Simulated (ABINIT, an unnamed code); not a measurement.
# YbP (Fm-3m): from the cell to the phonon bands, part 2 of 4

Aim: the phonon dispersion of YbP (Fm-3m), checked by a second program.

ABINIT 10.8.3; DFT PBE, scalar-relativistic, plane waves, PseudoDojo norm-conserving, 4f in core pseudopotentials.

So far. Step 3 (Relaxing the cell and atoms): The volume changes by -0.0 % in this run and stands -0.0 % from the first cell. Step 4 (Ground state): The cell stands at -3.6 GPa: the relaxation ran with a smoothed and higher cutoff, and the difference is a stress of the finite basis. A stress of this size shows a cutoff too low for these files. The relaxed cell has a = 5.551 Å (conventional setting).

**5. Linear response at Γ**

At q = 0 one unit cell holds all displacements. The response is solved for single atoms along the cell's directions, and symmetry skips those that follow from others. The crystal is treated as a metal, which screens a static field, so no field response is asked.

dfpt_gamma.abi reads:

```

# common to the responses
getwfk_filepath "gso_WFK"
kptopt 2
nqpt 1
qpt 0.0 0.0 0.0
asr 0
chneut 0

# displacements
rfphon 1
rfatpol 1 2
rfdir 1 1 1
tolvrs 1.0d-10
prtwf 0
prtpot 1

# basis, mesh and filling
ecut 19.0
ngkpt 8 8 8
nshiftk 1
shiftk 0.0 0.0 0.0
istwfk *1
occopt 7
tsmear 0.01
nband 14
nstep 100
diemac 1000000.0
prtebands 0
prtgsr 0

# cell and atoms
acell 7.417777994 7.417777994 7.417777994
rprim 
    0.0 0.7071067812 0.7071067812
    0.7071067812 0.0 0.7071067812
    0.7071067812 0.7071067812 0.0
ntypat 2
znucl 70 15
natom 2
typat 1 2
xred 
    0.5 0.5 0.5
    0.0 0.0 0.0
pp_dirpath "./pseudo"
pseudos "Yb.upf, P.upf"
```

Started as:

```
> OMP_NUM_THREADS=1 mpirun -n 4 abinit dfpt_gamma.abi > dfpt_gamma.log
```

Numbers of over 12 decimals in the logs are rounded to 6 here.

dfpt_gamma.abo, the main output file:

```text
[banners, grids, parts of the stress and lines that vanish by symmetry left out]
- input  file    -> dfpt_gamma.abi
- output file    -> dfpt_gamma.abo
- root for input  files -> dfpt_gammai
- root for output files -> dfpt_gammao

 Symmetries : space group Fm -3 m (#225); Bravais cF (face-center cubic)
================================================================================
 Values of the parameters that define the memory need of the present run (RF).
     intxc =       0      iscf =       7    lmnmax =       8     lnmax =       8
     mgfft =      30  mpssoang =       4    mqgrid =    3001     natom =       2
  nloc_mem =       1    nspden =       1   nspinor =       1    nsppol =       1
      nsym =      48    n1xccc =    2501    ntypat =       2    occopt =       7
   xclevel =       2
-    mband =          14        mffmem =           1         mkmem =          65
-   mkqmem =          65        mk1mem =          65           mpw =        1158
      nfft =       27000          nkpt =         260
- my_mband =          14
================================================================================
================================================================================

--------------------------------------------------------------------------------
------------- Echo of variables that govern the present computation ------------
--------------------------------------------------------------------------------
-
- outvars: echo of selected default values
-   iomode0 =  0 , fftalg0 =312 , wfoptalg0 =  0
-
- outvars: echo of global parameters not present in the input file
-  max_nthreads =    1
-
 -outvars: echo values of preprocessed input variables
 [... echo left out ...]
================================================================================

 chkinp: Checking input parameters for consistency.

[...]
== DATASET  1 ==================================================================
-   mpi_nproc: 4, omp_nthreads: 1 (-1 if OMP is not activated)

--- !DatasetInfo
iteration_state: {dtset: 1, }
dimensions: {natom: 2, nkpt: 260, mband: 14, nsppol: 1, nspinor: 1, nspden: 1, mpw: 1158, }
cutoff_energies: {ecut:  19.0, pawecutdg:  -1.0, }
electrons: {nelect:   1.60000000E+01, charge:   0.00000000E+00, occopt:   7.00000000E+00, tsmear:   1.00000000E-02, }
meta: {optdriver: 1, rfphon: 1, }
...

 mkfilename: getwfk from: gso_WFK

 Real(R)+Recip(G) space primitive vectors, cartesian coordinates (Bohr,Bohr^-1):
 R(1)=  0.0000000  5.2451611  5.2451611  G(1)= -0.0953260  0.0953260  0.0953260
 R(2)=  5.2451611  0.0000000  5.2451611  G(2)=  0.0953260 -0.0953260  0.0953260
 R(3)=  5.2451611  5.2451611  0.0000000  G(3)=  0.0953260  0.0953260 -0.0953260
 Unit cell volume ucvol=  2.8860676E+02 bohr^3
 Angles (23,13,12)=  6.00000000E+01  6.00000000E+01  6.00000000E+01 degrees
 setup1 : take into account q-point for computing boxcut.

 getcut: wavevector=  0.0000  0.0000  0.0000  ngfft=  30  30  30
         ecut(hartree)=     19.000   => boxcut(ratio)=   2.06342

--- Pseudopotential description ------------------------------------------------
- pspini: atom type   1  psp file is ./pseudo/Yb.upf

- pspini: atom type   2  psp file is ./pseudo/P.upf

   5.67557437E+02                                ecore*ucvol(ha*bohr**3)
--------------------------------------------------------------------------------

 ==>  initialize data related to q vector <==

 The list of irreducible perturbations for this q vector is:
    1)    idir= 1    ipert=   1
    2)    idir= 1    ipert=   2

[...]
The perturbation idir=   2  ipert=   1 is
 symmetric of a previously calculated perturbation.
 So, its SCF calculation is not needed.

 The perturbation idir=   3  ipert=   1 is
 symmetric of a previously calculated perturbation.
 So, its SCF calculation is not needed.

 The perturbation idir=   2  ipert=   2 is
 symmetric of a previously calculated perturbation.
 So, its SCF calculation is not needed.

 The perturbation idir=   3  ipert=   2 is
 symmetric of a previously calculated perturbation.
 So, its SCF calculation is not needed.

--------------------------------------------------------------------------------
 Perturbation wavevector (in red.coord.)   0.000000  0.000000  0.000000
 Perturbation : displacement of atom   1   along direction   1
 Found     4 symmetries that leave the perturbation invariant.

[...]
dfpt_looppert : total number of electrons, from k and k+q
  fully or partially occupied states are    1.600000E+01 and    1.600000E+01.
 Initialisation of the first-order wave-functions :
  ireadwf=   0

--- !BeginCycle
iteration_state: {dtset: 1, }
solver: {iscf: 7, nstep: 100, nline: 4, wfoptalg: 0, }
tolerances: {tolvrs: 1.00E-10, }
...

     iter   2DEtotal(Ha)        deltaE(Ha) residm    vres2
-ETOT  1   3.764765     -1.363E+03 4.270E+00 4.757E+02
 ETOT  2   3.060128     -7.046E-01 4.337E-02 1.835E+01
 ETOT  3   3.048235     -1.189E-02 7.867E-04 7.919E-01
 ETOT  4   3.047850     -3.846E-04 3.677E-05 3.830E-02
 ETOT  5   3.047834     -1.621E-05 1.111E-06 8.083E-04
[...]
At SCF step    9       vres2   =  7.95E-12 < tolvrs=  1.00E-10 =>converged.
[...]
Mean square residual over all n,k,spin=   20.154E-15; max=  34.130E-13

 Thirteen components of 2nd-order total energy (hartree) are
 1,2,3: 0th-order hamiltonian combined with 1st-order wavefunctions
     kin0=   7.82535696E+02 eigvalue=   1.61919522E+02  local=  -4.02880894E+02
 4,5,6: 1st-order hamiltonian combined with 1st and 0th-order wfs
 loc psp =  -1.96059582E+03  Hartree=   5.21139305E+02     xc=  -1.18203288E+02
 note that "loc psp" includes a xc core correction that could be resolved
 7,8,9: eventually, occupation + non-local contributions
    edocc=   2.74833713E+02     enl0=   1.44553238E+02   enl1=  -7.67198769E+02
 1-9 gives the relaxation energy (to be shifted if some occ is /=2.0)
   erelax=  -1.36389729E+03
 10,11,12 Non-relaxation  contributions : frozen-wavefunctions and Ewald
 fr.local=   8.91737012E+02 fr.nonlo=   3.86929755E+02  Ewald=   4.39230475E+01
 13,14 Frozen wf xc core corrections (1) and (2)
 frxc 1  =  -1.85872742E+02  frxc 2 =   2.30228055E+02
 Resulting in :
 2DEtotal=    0.3047833448E+01 Ha. Also 2DEtotal=    0.829357731758E+02 eV
    (2DErelax=   -1.3638972943E+03 Ha. 2DEnonrelax=    1.3669451277E+03 Ha)
    (  non-var. 2DEtotal :    3.0478344160E+00 Ha)

[...]
Perturbation wavevector (in red.coord.)   0.000000  0.000000  0.000000
 Perturbation : displacement of atom   2   along direction   1
 Found     4 symmetries that leave the perturbation invariant.

--------------------------------------------------------------------------------

--------------------------------------------------------------------------------

 dfpt_looppert : total number of electrons, from k and k+q
  fully or partially occupied states are    1.600000E+01 and    1.600000E+01.
 Initialisation of the first-order wave-functions :
  ireadwf=   0

--- !BeginCycle
iteration_state: {dtset: 1, }
solver: {iscf: 7, nstep: 100, nline: 4, wfoptalg: 0, }
tolerances: {tolvrs: 1.00E-10, }
...

     iter   2DEtotal(Ha)        deltaE(Ha) residm    vres2
-ETOT  1   4.037808     -1.926E+02 1.041E+00 1.424E+03
[...]
ETOT  8   3.046517     -8.782E-12 1.334E-11 4.206E-10
 ETOT  9   3.046517     -5.684E-14 8.335E-13 9.281E-12

 At SCF step    9       vres2   =  9.28E-12 < tolvrs=  1.00E-10 =>converged.
[...]
Mean square residual over all n,k,spin=   39.754E-16; max=  83.345E-14

 Thirteen components of 2nd-order total energy (hartree) are
 1,2,3: 0th-order hamiltonian combined with 1st-order wavefunctions
     kin0=   1.58254633E+02 eigvalue=  -7.15886480E+00  local=  -1.00952013E+02
 4,5,6: 1st-order hamiltonian combined with 1st and 0th-order wfs
 loc psp =  -1.21236495E+02  Hartree=   4.89879854E+01     xc=  -1.83998057E+01
 note that "loc psp" includes a xc core correction that could be resolved
 7,8,9: eventually, occupation + non-local contributions
    edocc=   1.87117775E+01     enl0=   9.41809380E+01   enl1=  -2.66012805E+02
 1-9 gives the relaxation energy (to be shifted if some occ is /=2.0)
   erelax=  -1.93624650E+02
 10,11,12 Non-relaxation  contributions : frozen-wavefunctions and Ewald
 fr.local=   1.95151775E+01 fr.nonlo=   1.39176462E+02  Ewald=   4.39230475E+01
 13,14 Frozen wf xc core corrections (1) and (2)
 frxc 1  =  -2.13740066E+01  frxc 2 =   1.54304867E+01
 Resulting in :
 2DEtotal=    0.3046516981E+01 Ha. Also 2DEtotal=    0.828999502863E+02 eV
    (2DErelax=   -1.9362465011E+02 Ha. 2DEnonrelax=    1.9667116709E+02 Ha)
    (  non-var. 2DEtotal :    3.0465169563E+00 Ha)

[...]
---- first-order wavefunction calculations are completed ----

 ==> Compute Derivative Database <==

 [... matrices left out ...]
  Phonon wavevector (reduced coordinates) :  0.00000  0.00000  0.00000
 Phonon energies in Hartree :
  -5.160832E-06 -5.160831E-06 -5.160831E-06  1.075293E-03  1.075293E-03
   1.075293E-03
 Phonon frequencies in cm-1    :
- -1.132672E+00 -1.132672E+00 -1.132671E+00  2.359995E+02  2.359995E+02
-  2.359995E+02

== END DATASET(S) ==============================================================
================================================================================

 -outvars: echo values of variables after computation
            acell      7.4177779940E+00  7.4177779940E+00  7.4177779940E+00 Bohr
           etotal      3.0465169814E+00
            fcart      0.0000000000E+00  0.0000000000E+00  0.0000000000E+00
           strten      0.0000000000E+00  0.0000000000E+00  0.0000000000E+00
================================================================================
```

Read from the output:

* largest acoustic frequency at the zone centre before the sum rule: -1.13 cm⁻¹
* highest optical zone-centre mode (no LO-TO term): 236 cm⁻¹
* lowest optical zone-centre mode: 236 cm⁻¹

The acoustic modes at Γ come out as far as 1.1 cm⁻¹ from zero, where they should vanish, a small numerical error.

**6. Phonons on a q mesh**

Linear response treats each wavevector of the 2×2×2 mesh in the unit cell; the first-order potentials are kept for the electron-phonon matrix elements.

dfpt_q.abi reads:

```
ndtset 2

# wavevectors
qpt1 0.5 0.0 0.0
qpt2 0.5 0.5 0.0

# displacements
getwfk_filepath "gso_WFK"
getwfq_filepath "gso_WFK"
kptopt 3
nqpt 1
rfphon 1
rfatpol 1 2
rfdir 1 1 1
tolvrs 1.0d-10
prtwf 0
prtpot 1

# basis, mesh and filling
ecut 19.0
ngkpt 8 8 8
nshiftk 1
shiftk 0.0 0.0 0.0
istwfk *1
occopt 7
tsmear 0.01
nband 14
nstep 100
diemac 1000000.0
prtebands 0
prtgsr 0

# cell and atoms
acell 7.417777994 7.417777994 7.417777994
rprim 
    0.0 0.7071067812 0.7071067812
    0.7071067812 0.0 0.7071067812
    0.7071067812 0.7071067812 0.0
ntypat 2
znucl 70 15
natom 2
typat 1 2
xred 
    0.5 0.5 0.5
    0.0 0.0 0.0
pp_dirpath "./pseudo"
pseudos "Yb.upf, P.upf"
```

Started as:

```
> OMP_NUM_THREADS=1 mpirun -n 4 abinit dfpt_q.abi > dfpt_q.log
```

dfpt_q.abo, the main output file:

```text
[banners, grids, parts of the stress and lines that vanish by symmetry left out]
- input  file    -> dfpt_q.abi
- output file    -> dfpt_q.abo
- root for input  files -> dfpt_qi
[...]
DATASET    1 : space group Fm -3 m (#225); Bravais cF (face-center cubic)
[...]
nfft =       27000          nkpt =         512
[...]
DATASET    2 : space group Fm -3 m (#225); Bravais cF (face-center cubic)
[...]
nfft =       27000          nkpt =         512
[...]
== DATASET  1 ==================================================================
[...]
cutoff_energies: {ecut:  19.0, pawecutdg:  -1.0, }
[...]
Perturbation : displacement of atom   1   along direction   1
[...]
-ETOT  1   7.513609     -1.539E+03 3.491E+00 3.064E+02
 ETOT  2   6.928740     -5.849E-01 3.060E-02 2.330E+01
 ETOT  3   6.917252     -1.149E-02 8.482E-04 1.544E+00
 ETOT  4   6.916539     -7.126E-04 3.580E-05 2.242E-01
 ETOT  5   6.916496     -4.289E-05 9.169E-07 8.139E-03
[...]
At SCF step   10       vres2   =  2.59E-11 < tolvrs=  1.00E-10 =>converged.
[...]
Perturbation : displacement of atom   1   along direction   2
[...]
-ETOT  1   3.880650     -1.376E+03 4.587E+00 3.281E+02
[...]
At SCF step    9       vres2   =  2.94E-11 < tolvrs=  1.00E-10 =>converged.
[...]
Perturbation : displacement of atom   2   along direction   1
[...]
-ETOT  1   14.222073823599     -2.196E+02 1.264E+00 4.056E+04
[...]
At SCF step   10       vres2   =  8.84E-12 < tolvrs=  1.00E-10 =>converged.
[...]
Perturbation : displacement of atom   2   along direction   2
[...]
-ETOT  1   5.439058     -1.940E+02 9.726E-01 1.878E+03
[...]
At SCF step   10       vres2   =  4.11E-13 < tolvrs=  1.00E-10 =>converged.
[...]
Phonon wavevector (reduced coordinates) :  0.50000  0.00000  0.00000
 Phonon energies in Hartree :
[...]
Phonon frequencies in cm-1    :
-  9.619601E+01  9.619601E+01  1.554556E+02  2.568515E+02  2.568515E+02
-  3.172546E+02
[...]
== DATASET  2 ==================================================================
[...]
cutoff_energies: {ecut:  19.0, pawecutdg:  -1.0, }
[...]
- 15.00000   5.00000  171031                  znucl, zion, pspdat
[...]
Perturbation : displacement of atom   1   along direction   1
[...]
-ETOT  1   6.772362     -1.482E+03 3.630E+00 7.383E+03
[...]
At SCF step   10       vres2   =  3.42E-11 < tolvrs=  1.00E-10 =>converged.
[...]
Perturbation : displacement of atom   2   along direction   1
[...]
-ETOT  1   7.391934     -2.144E+02 1.205E+00 9.782E+03
[...]
ETOT  9   4.453161     -2.862E-11 8.169E-12 3.531E-09
 ETOT 10   4.453161     -2.728E-12 4.531E-13 2.761E-11
 At SCF step   10       vres2   =  2.76E-11 < tolvrs=  1.00E-10 =>converged.
[...]
Phonon wavevector (reduced coordinates) :  0.50000  0.50000  0.00000
 Phonon energies in Hartree :
[...]
Phonon frequencies in cm-1    :
-  8.336115E+01  8.336115E+01  1.040732E+02  2.468872E+02  2.468872E+02
-  2.880233E+02
[...]
strten1     0.0000000000E+00  0.0000000000E+00  0.0000000000E+00
           strten2     0.0000000000E+00  0.0000000000E+00  0.0000000000E+00
================================================================================
```

This step gave:

- lowest mode on the q mesh (acoustic ones at the zone centre apart): 83.36 cm⁻¹

Frequencies (cm⁻¹) before the sum rule at the irreducible wavevectors but Γ, which is solved apart; negative means imaginary. Frequencies by wavevector:

```tsv
q (fractions)	star	mode 1	mode 2	mode 3	mode 4	mode 5	mode 6
0.5 0 0	4	96.2	96.2	155.5	256.9	256.9	317.2
0.5 0.5 0	3	83.36	83.36	104.1	246.9	246.9	288
```

[end of part 2 of 4]

[Host names and launcher messages were left out of these logs when they were recorded.]

[Logs are printed without paths, hosts, clocks, repeated set-up lines and the standing remarks that a program may print on its own settings, such as how far it seeks lower states.]

[Hosts, paths, dates, database ids (printed as entryN), source tags and the programs' standing remarks are cut or masked in the printed files.]
